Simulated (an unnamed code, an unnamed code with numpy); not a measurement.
# GaN under biaxial strain, [001] free, part 3 of 3

How do the gap, the valleys and the masses of GaN change in a film strained to its substrate, grown along [001]? The cell was relaxed beforehand at this level; its volume lies 0.6 % under that of the starting entry.

unnamed code; DFT r2SCAN, spin-orbit coupling, plane waves, PAW; PAW set soft_1.

So far, gap on the ground-state mesh (eV): step 2 (tight relaxation) 2.17; step 10 (band edges, strain -1 %) 2.20; step 12 (band edges, strain +1 %) 2.05; step 14 (band edges, strain -1.5 %) 2.21; step 16 (band edges, strain +1.5 %) 1.99.

## Step 18: Band edges, strain -2 %

Contents of input.yaml:

```yaml
crystal:
  lattice:
    - [0.0, 2.2039006239, 2.2958388975]
    - [2.2039006239, 0.0, 2.2958388975]
    - [2.2039006239, 2.2039006239, 0.0]
  atoms:
    - { symbol: Ga, position: [0.0, 0.0, 0.0] }
    - { symbol: "N", position: [0.25, 0.25, 0.25] }
kpoints:
  mp_grid: { grid: [8, 8, 8] }
hamiltonian:
  xc: r2scan
  pseudopotentials: { kind: paw_fr, paw: { folder: soft_1 } }
scf:
  occupations: { method: gaussian, width: 0.01 }
  n_extra_bands: 16
output:
  eigenvalues: true
  eigenstates:
    kpoints:
      - [0.0, 0.0, 0.0]
      - [0.0, 0.002806093, 0.002806093]
      - [0.002806093, 0.0, 0.002806093]
      - [0.002923153, 0.002923153, 0.0]
      - [0.001984208, 0.001984208, 0.003968415]
      - [-0.001984208, 0.001984208, 0.0]
      - [0.002066981, 0.004051189, 0.001984208]
      - [-0.002066981, -8.2774e-05, 0.001984208]
      [... 151 more points cut here ...]
basis:
  ecutwfc: 600.0
magnetization:
  noncollinear: true
  spin_orbit: true
checkpoint:
  read: start.run
  write: ck
  compress: false
  write_wavefunctions: false
  write_every: 100000
```

Run with:

```bash
> dft run input.yaml --threads 4 --pin off --max-ram 9216MiB --backend cpu --events-out ev --progress --plain --runs-dir out
```

Numbers of over 12 decimals in the logs are rounded to 6 here.

What it wrote:

```text
[...]
Crystal: 2 atoms, lattice volume = 22.303 Å³
Basis set: ecut = 600 eV, 741 PW (Γ), exchange–correlation on 108×108×100 points (64 copies of the dense FFT grid, shifted against one another)
Bands: 34, of which v1, the nominal top of the filled ones, is band 18 counted from 1 (17 counted from 0)
Symmetry: 8 space group operations + 8 with time reversal
[...]
k-point 0: bands = [... 14 lower, 9.8246, 9.8246, 9.8295, 9.8295, 12.0560, 12.0560, 20.7418, 20.7418, ... 12 higher]
  k-point 1: bands = [... 14 lower, 9.5016, 9.5068, 9.6688, 9.6732, 13.2002, 13.2008, 20.1541, 20.2174, ... 12 higher]
  k-point 2: bands = [... 14 lower, 9.0827, 9.0886, 9.3223, 9.3285, 14.4731, 14.4746, 19.3210, 19.3571, ... 12 higher]
  k-point 58: bands = [... 14 lower, 7.0838, 7.0838, 7.1251, 7.1251, 13.7418, 13.7418, 17.6464, 17.6464, ... 12 higher]
[key lines of the parts left out:]
SCF converged after 2 iterations
Magnetization: |M| = 0.0000 μB,  M = (+0.0000, +0.0000, +0.0000) μB
Free energy (F): -4173.867897 eV
Fermi energy:    10.942751 eV
```

Wall time 29 s (4 threads of Intel Xeon at 2.50GHz (Skylake/Cascade Lake), shared host); peak memory 0.61 GiB; 1.8 min of CPU time.

Principal masses from central differences at 0.008 and 0.03 1/Å; none where several bands meet, where no mass tensor could be fitted or where the gap at the point is too small for a parabola; further search points (duplicates, points on the flank of a listed extremum, points without a mass tensor) are left out; none for the valence maximum, since another band lies close below it and the curvature changes within a few kT or between the two step lengths. Band extrema:

| band | point | k1 | k2 | k3 | valleys in the zone | degeneracy | E - E_VBM (eV) | direct gap there (eV) | m1 (m_e) | m2 (m_e) | m3 (m_e) | DOS mass of one valley (m_e) | conductivity mass (m_e) | non-parabolicity (1/eV) |
| --- | --- | --- | --- | --- | --- | --- | --- | --- | --- | --- | --- | --- | --- | --- |
| conduction | Γ | 0 | 0 | 0 | 1 | 2 | 2.226 | 2.226 | 0.177 | 0.177 | 0.184 | 0.179 | 0.179 | - |
| valence | Γ | 0 | 0 | 0 | 1 | 2 | 0 | 2.226 | - | - | - | - | - | - |

The gap is 2.226 eV, +59 meV against the first member of the series.

## Step 19: Cell, strain +2 %

The cell differs from the one that the last finished run ended in (c 3.117 → 3.244 Å, α 60.7 → 59.3°, β 60.7 → 59.3°, γ 58.6 → 61.4°; other edges change by under 0.2 %).

input.yaml, the sections that differ from step 18:

```yaml
crystal:
  lattice:
    - [0.0, 2.2938557515, 2.1993263024]
    - [2.2938557515, 0.0, 2.1993263024]
    - [2.2938557515, 2.2938557515, 0.0]
  atoms:
    - { symbol: Ga, position: [0.0, 0.0, 0.0] }
    - { symbol: "N", position: [0.25, 0.25, 0.25] }
scf:
  occupations: { method: gaussian, width: 0.02 }
output:
  forces: true
  stress: true
  eigenvalues: true
# kpoints, hamiltonian, basis, magnetization: as in step 18
# checkpoint: removed
```

What it wrote:

```text
[...]
Crystal: 2 atoms, lattice volume = 23.145 Å³
Basis set: ecut = 600 eV, 773 PW (Γ), exchange–correlation on 108×108×108 points (64 copies of the dense FFT grid, shifted against one another)
Bands: 26, of which v1, the nominal top of the filled ones, is band 18 counted from 1 (17 counted from 0)
Symmetry: 8 space group operations + 8 with time reversal
[...]
k-point 1: bands = [... 14 lower, 8.9507, 8.9546, 9.1039, 9.1076, 12.4099, 12.4105, 19.3530, 19.4108, ... 4 higher]
  k-point 2: bands = [... 14 lower, 8.5526, 8.5578, 8.7721, 8.7780, 13.6661, 13.6675, 18.5423, 18.5735, ... 4 higher]
  k-point 58: bands = [... 14 lower, 6.2207, 6.2207, 6.2636, 6.2636, 12.7936, 12.7936, 15.9189, 15.9189, ... 4 higher]
[key lines of the parts left out:]
SCF converged after 8 iterations
Magnetization: |M| = 0.0000 μB,  M = (+0.0000, +0.0000, +0.0000) μB
Free energy (F): -4173.869432 eV
Fermi energy:    10.277045 eV
P = ⅓ Tr σ = -3.3912 GPa (-33.912 kbar)
```

Elapsed: 13 s, on 4 threads; peak memory 0.61 GiB.

With a free strain of -2.20 %, built into this cell, the stress on the free axis is gone.

## Step 20: Band edges, strain +2 %

input.yaml, the sections that differ from step 19:

```yaml
scf:
  occupations: { method: gaussian, width: 0.01 }
  n_extra_bands: 16
output:
  eigenvalues: true
  eigenstates:
    kpoints:
      - [0.0, 0.0, 0.0]
      - [0.0, 0.002920628, 0.002920628]
      - [0.002920628, 0.0, 0.002920628]
      - [0.002800269, 0.002800269, 0.0]
      - [0.002065196, 0.002065196, 0.004130392]
      - [-0.002065196, 0.002065196, 0.0]
      - [0.001980089, 0.004045285, 0.002065196]
      - [-0.001980089, 8.5106e-05, 0.002065196]
      [... 98 more points cut here ...]
checkpoint:
  read: start.run
  write: ck
  compress: false
  write_wavefunctions: false
  write_every: 100000
# crystal, kpoints, hamiltonian, basis, magnetization: as in step 19
```

What it wrote:

```text
[...]
Crystal: 2 atoms, lattice volume = 23.145 Å³
Basis set: ecut = 600 eV, 773 PW (Γ), exchange–correlation on 108×108×108 points (64 copies of the dense FFT grid, shifted against one another)
Bands: 34, of which v1, the nominal top of the filled ones, is band 18 counted from 1 (17 counted from 0)
Symmetry: 8 space group operations + 8 with time reversal
[...]
k-point 0: bands = [... 14 lower, 9.1360, 9.1360, 9.3125, 9.3125, 11.2416, 11.2416, 19.9304, 19.9304, ... 12 higher]
  k-point 1: bands = [... 14 lower, 8.9508, 8.9546, 9.1039, 9.1077, 12.4100, 12.4105, 19.3530, 19.4108, ... 12 higher]
  k-point 2: bands = [... 14 lower, 8.5526, 8.5579, 8.7721, 8.7781, 13.6661, 13.6675, 18.5423, 18.5735, ... 12 higher]
  k-point 58: bands = [... 14 lower, 6.2208, 6.2208, 6.2636, 6.2636, 12.7936, 12.7936, 15.9189, 15.9189, ... 12 higher]
[key lines of the parts left out:]
SCF converged after 2 iterations
Magnetization: |M| = 0.0000 μB,  M = (+0.0000, +0.0000, +0.0000) μB
Free energy (F): -4173.869432 eV
Fermi energy:    10.277071 eV
```

Wall time 25 s (4 threads); peak memory 0.62 GiB.

Principal masses from central differences at 0.008 and 0.03 1/Å; none where several bands meet, where no mass tensor could be fitted or where the gap at the point is too small for a parabola. Band extrema:

| band | point | k1 | k2 | k3 | valleys in the zone | degeneracy | E - E_VBM (eV) | direct gap there (eV) | m1 (m_e) | m2 (m_e) | m3 (m_e) | DOS mass of one valley (m_e) | conductivity mass (m_e) | non-parabolicity (1/eV) |
| --- | --- | --- | --- | --- | --- | --- | --- | --- | --- | --- | --- | --- | --- | --- |
| conduction | Γ | 0 | 0 | 0 | 1 | 2 | 1.929 | 1.929 | 0.158 | 0.166 | 0.166 | 0.163 | 0.163 | - |
| valence | Γ | 0 | 0 | 0 | 1 | 2 | 0 | 1.929 | 0.166 | 0.844 | 0.844 | 0.491 | 0.357 | - |

The gap is 1.929 eV, -238 meV against the first member of the series.

## Step 21: The series

This step: DFT r2SCAN, spin-orbit coupling, plane waves, PAW; PAW set soft_1 (unnamed code with numpy post-processing).

In-plane strain imposed, axis 001 free. Series, by row:

| imposed strain | strain of the first free axis | strain of the second free axis | pressure (GPa) | volume (Å³/atom) | gap (eV) | VBM | CBM | electron conductivity mass (m_e) | hole conductivity mass (m_e) | next valence level below the top (eV) |
| --- | --- | --- | --- | --- | --- | --- | --- | --- | --- | --- |
| -0.02 | 0.02088 | - | 3.92 | 11.15 | 2.226 | Γ | Γ | 0.179 | - | 0.005 |
| -0.015 | 0.01574 | - | 2.89 | 11.21 | 2.212 | Γ | Γ | 0.177 | - | 0.0053 |
| -0.01 | 0.01059 | - | 1.89 | 11.27 | 2.197 | Γ | Γ | 0.175 | - | 0.0057 |
| -0.005 | 0.00534 | - | 0.93 | 11.32 | 2.182 | Γ | Γ | 0.173 | - | 0.0059 |
| 0 | 0 | - | 0 | 11.37 | 2.167 | Γ | Γ | 0.171 | 1 | - |
| 0.005 | -0.00534 | - | -0.9 | 11.43 | 2.107 | Γ | Γ | 0.169 | - | 0.0442 |
| 0.01 | -0.01083 | - | -1.76 | 11.48 | 2.046 | Γ | Γ | 0.167 | - | 0.0898 |
| 0.015 | -0.01633 | - | -2.6 | 11.53 | 1.987 | Γ | Γ | 0.165 | 0.363 | 0.1337 |
| 0.02 | -0.02203 | - | -3.39 | 11.57 | 1.929 | Γ | Γ | 0.163 | 0.357 | 0.1765 |

## Step 22: What came out

```yaml
strain_minus_2: gap 2.226 eV, electron conductivity mass 0.179 mₑ
strain_minus_1p5: gap 2.212 eV, electron conductivity mass 0.177 mₑ
strain_minus_1: gap 2.197 eV, electron conductivity mass 0.175 mₑ
strain_minus_0p5: gap 2.182 eV, electron conductivity mass 0.173 mₑ
strain_plus_0: gap 2.167 eV, electron conductivity mass 0.171 mₑ
strain_plus_0p5: gap 2.107 eV, electron conductivity mass 0.169 mₑ
strain_plus_1: gap 2.046 eV, electron conductivity mass 0.167 mₑ
strain_plus_1p5: gap 1.987 eV, electron conductivity mass 0.165 mₑ
strain_plus_2: gap 1.929 eV, electron conductivity mass 0.163 mₑ
```

What this shows: Under compression the gap changes by +30 meV for each per cent of compression (line through 5 points, worst residual 0 meV). Under tension the gap changes by -119 meV for each per cent of tension (line through 5 points, worst residual 1 meV). At small strain the free axis responds with -1.07 times the imposed strain, which is −2C12/C11 in a cubic crystal. The strain splits the valence top: the next level lies 6 meV below it at -1 % and 90 meV below it at +1 %. The structure type is kept, and no dislocations or phase changes relieve the strain. Valleys keep the names that they have in the unstrained crystal. Masses in the series are curvatures where the edge is a single band and thermal averages where it is degenerate or crowded, so they are not all alike in kind. Semilocal functionals usually give gaps that are too small, and light masses that are too light along with them. The PAW files were made for PBE, whichever functional acts on the valence electrons.

[Launcher and loader lines and one remark on files are left out of these logs.]

[Logs are printed without paths, hosts, clocks, repeated set-up lines and the standing remarks that a program may print on its own settings, such as how far it seeks lower states.]

[Hosts, paths, dates, database ids (printed as entryN), source tags and the programs' standing remarks are cut or masked in the printed files.]
